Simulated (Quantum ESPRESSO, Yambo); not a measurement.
Planning a run of Quantum ESPRESSO 7.5 on PbI2 (P-3m1). The input:

```
&control
  calculation = 'nscf'
  prefix = 'x'
  outdir = 'o'
  pseudo_dir = 'pseudo'
/
&system
  ibrav = 0
  nat = 3
  ntyp = 2
  ecutwfc = 76.0
  nbnd = 65
  force_symmorphic = .true.
/
&electrons
  conv_thr = 1e-9
  electron_maxstep = 80
  diago_full_acc = .true.
  diago_thr_init = 5e-6
/
ATOMIC_SPECIES
  Pb 207.2 Pb.upf
  I 126.9 I.upf
CELL_PARAMETERS angstrom
  4.5550000000 0.0000000000 0.0000000000
  -2.2775000000 3.9447457142 0.0000000000
  0.0000000000 0.0000000000 6.9770000000
ATOMIC_POSITIONS crystal
  Pb 0.0000000000 0.0000000000 0.0000000000
  I 0.3333333333 0.6666666667 0.2650000000
  I 0.6666666667 0.3333333333 0.7350000000
K_POINTS automatic
  6 6 4 0 0 0
```

```sh
OMP_NUM_THREADS=1 mpirun -n 4 pw.x -nk 4 -in pw.in > pw.out
```

Question: Estimate wall time and host memory on 4 MPI ranks of Arm Neoverse V2, shared host.

It took 23 s; on shared hardware allow 12 s to 47 s. Peak host memory was 0.51 GiB.

[Paths, hosts, dates, memory and timing lines, banners, echoed tables and standing remarks are left out of the program output.]

[Logs are printed without paths, hosts, clocks, repeated set-up lines and the standing remarks that a program may print on its own settings, such as how far it seeks lower states.]

[Runs of the session that timed out or met a known fault of the program may be left out.]

[Hosts, paths, dates, database ids (printed as entryN), source tags and the programs' standing remarks are cut or masked in the printed files.]
